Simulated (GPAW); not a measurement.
## Quasiparticle gap of CaMg2Bi2 (P-3m1) in GPAW

How does a plane-wave GW calculation on CaMg2Bi2 (P-3m1) run from the first input to the gap?

Program: GPAW 26.7.0. Level of theory: LDA and many-body steps on it, plane waves. Results are calculated unless marked as measured.

Most raw output is cut from this account.

**1. Starting point**

The structure is trigonal, space group P-3m1 (No. 164). Conventional cell: a = 4.730 Å, b = 4.730 Å, c = 7.680 Å, α = 90.00°, β = 90.00°, γ = 120.00°. Nearest to Ca lie 6 Bi at 3.30 Å. Nearest to Mg lie 4 Bi at 2.90 to 2.98 Å. Nearest to Bi lie 4 Mg at 2.90 to 2.98 Å and 3 Ca at 3.30 Å. Farther neighbours are not listed.

The cell and positions come from the Crystallography Open Database and are kept as given unless a step says otherwise. Spin-orbit coupling is left out unless a step names it.

**2. Ground state**

This step: GPAW 26.7.0; DFT, LDA, plane waves, PAW.

The ground-state density comes first.

run.py

```python
import json
import numpy as np
from gpaw.mpi import world
from ase import Atoms
from gpaw import GPAW, PW, FermiDirac

atoms = Atoms(['Ca', 'Mg', 'Mg', 'Bi', 'Bi'],
    cell=[[4.7300000000, 0.0000000000, 0.0000000000],
      [-2.3650000000, 4.0963001599, 0.0000000000],
      [0.0000000000, 0.0000000000, 7.6800000000]],
    scaled_positions=[[0.0000000000, 0.0000000000, 0.0000000000],
      [0.3333333333, 0.6666666667, 0.6299000000],
      [0.6666666667, 0.3333333333, 0.3701000000],
      [0.3333333333, 0.6666666667, 0.2422000000],
      [0.6666666667, 0.3333333333, 0.7578000000]],
    pbc=(True, True, True))
calc = GPAW(mode=PW(450),
    xc='LDA',
    kpts={'size': (6, 6, 4), 'gamma': True},
    occupations=FermiDirac(0.001),
    nbands=-8,
    convergence={'density': 1e-6, 'bands': -3},
    maxiter=100,
    txt='gs.txt')
atoms.calc = calc
res = {'energy': atoms.get_potential_energy()}
kpts = calc.get_ibz_k_points()
res['kpts'] = kpts
res['eigenvalues'] = [calc.get_eigenvalues(kpt=k) for k in range(len(kpts))]
res['n_electrons'] = calc.get_number_of_electrons()
calc.write('gs.gpw')

if world.rank == 0:
    with open('result.json', 'w') as f:
        json.dump(res, f, default=lambda x: x.tolist())
```

The run is started by

```console
$ mpirun -n 4 gpaw python run.py
```

Wall time 31 s (4 MPI ranks of AMD EPYC 9R14 (Zen 4), shared host); peak memory 0.86 GiB; 2 min of CPU time.

This step gave:

* total energy: -19.95 eV
* gap: 0.5314 eV
* k of the valence top: 0, 0, 0
* k of the conduction bottom: 0, 0, 0
* least direct gap: 0.5314 eV

The gap is direct, at Γ.

**3. Empty states on the mesh, 3×3×2 mesh, 251 bands**

The sums over transitions need many empty states on a uniform mesh; this step solves for them.

run.py

```python
import json
import numpy as np
from gpaw.mpi import world
from gpaw import GPAW

calc = GPAW('gs.gpw').fixed_density(kpts={'size': (3, 3, 2), 'gamma': True},
    parallel={'domain': 1, 'band': 1},
    txt='nscf.txt')
calc.diagonalize_full_hamiltonian(nbands=251)
calc.write('full.gpw', mode='all')
res = {}
kpts = calc.get_ibz_k_points()
res['kpts'] = kpts
res['eigenvalues'] = [calc.get_eigenvalues(kpt=k) for k in range(len(kpts))]
res['n_electrons'] = calc.get_number_of_electrons()

if world.rank == 0:
    with open('result.json', 'w') as f:
        json.dump(res, f, default=lambda x: x.tolist())
```

The run is started by

```console
$ mpirun -n 4 gpaw python run.py
```

It took 41 s on 4 MPI ranks; peak memory 3.5 GiB; 2.7 min of CPU time.

Numbers from this step:

- gap: 0.5314 eV
- k of the valence top: 0, 0, 0
- k of the conduction bottom: 0, 0, 0
- least direct gap: 0.5314 eV
- k points computed: 6
- lowest point of the top converged band, above the valence top: 65.9942 eV

On this mesh the gap is 0.531 eV.

**4. Screening and self-energy, 3×3×2 mesh, 112 bands, screening to 48 eV**

G0W0 replaces the xc potential by the self-energy, built once from these orbitals. Only a window of levels is corrected, while the sums run over the empty bands that the input names.

This step: G0W0 on LDA, plane waves, PAW.

run.py

```python
import json
import numpy as np
from gpaw.mpi import world
from gpaw.response.g0w0 import G0W0

gw = G0W0('full.gpw',
    filename='gw',
    kpts=[0],
    bands=(28, 32),
    ecut=48,
    nbands=112,
    integrate_gamma='WS',
    ppa=True)
gw.calculate()
res = {mode: {k: v for k, v in r.items() if k != 'sigma_eskwn'}
       for mode, r in gw.all_results.items()}

if world.rank == 0:
    with open('result.json', 'w') as f:
        json.dump(res, f, default=lambda x: x.tolist())
```

The run is started by

```console
$ mpirun -n 4 gpaw python run.py
```

It took 16 s on 4 MPI ranks; peak memory 1.5 GiB; 61 s of CPU time.

This step gave:

| Property | Result |
| --- | --- |
| G0W0 gap on the points computed | 1.108 eV |
| least direct G0W0 gap on the computed points | 1.108 eV |
| Z at the valence top | 0.7915 |
| Z at the conduction bottom | 0.7961 |
| starting gap on the mesh | 0.5314 eV |
| k of the valence top | 0, 0, 0 |
| k of the conduction bottom | 0, 0, 0 |

The gap on the mesh goes from 0.53 eV to 1.11 eV, a correction of +0.58 eV.

Limits: finite bands, cutoff and mesh; model gap, bands may invert with spin-orbit coupling; no spin-orbit coupling; coarse k mesh. v1 is the top filled band, c1 the lowest empty one. Levels before and after the correction, in eV, zero at the valence-band top of each column:

|  | conduction bottom | valence top |
| --- | --- | --- |
| Kohn-Sham | 0.53 | 0.00 |
| G0W0 | 1.11 | 0.00 |

```
           level  energy (eV)
Kohn-Sham   Γ v2       -0.104
Kohn-Sham   Γ v1        0.000
Kohn-Sham   Γ c1        0.531
Kohn-Sham   Γ c2        0.901
     G0W0   Γ v2       -0.178
     G0W0   Γ v1        0.000
     G0W0   Γ c1        1.108
     G0W0   Γ c2        1.257
```

**5. Where the time went**

Times are wall times on 4 MPI ranks of AMD EPYC 9R14 (Zen 4), shared host, good to a factor of about two.

```csv
step,time,share,memory (GiB)
ground state,31 s,35 %,0.86
empty states on the mesh,41 s,47 %,3.5
screening and self-energy,16 s,18 %,1.5
```

**6. Summary of results**

```json
{
 "LDA gap": "0.53 eV, direct",
 "G0W0 gap on the mesh": "1.11 eV",
 "GW settings": "3×3×2 mesh, 112 bands, screening to 48 eV, Godby-Needs plasmon pole",
 "known limits": "not at the basis limit; no spin-orbit coupling; coarse k mesh"
}
```

G0W0 moves the gap on the mesh from 0.53 eV to 1.11 eV (+0.58 eV), with Z of 0.79 and 0.80 at the edges. Only 1 of the mesh's irreducible points was corrected, so a valley elsewhere could overtake. Bands and cutoff are finite, so the gap is not at the basis limit. The miss can reach some tenths of an eV and take either sign; the mesh is an error of its own. These stock PAW sets were not made for GW. In the G0W0 run levels were corrected at 1 k point alone, so a gap called «on the mesh» is the least over those, and an edge elsewhere would be missed. The 3×3×2 mesh is coarse for this cell, which bears on the long-range parts of exchange and screening. Where an edge is built on 6p states of lead, bismuth or thallium, scalar-relativistic gaps usually stand too wide, by a few tenths to over one eV. The many-body steps are scalar-relativistic: spin-orbit coupling is not in them.

[Paths, hosts, dates, memory and timing lines, banners, echoed tables and standing remarks are left out of the program output.]

[Logs are printed without paths, hosts, clocks, repeated set-up lines and the standing remarks that a program may print on its own settings, such as how far it seeks lower states.]

[Runs of the session that timed out or met a known fault of the program may be left out.]

[Hosts, paths, dates, database ids (printed as entryN), source tags and the programs' standing remarks are cut or masked in the printed files.]
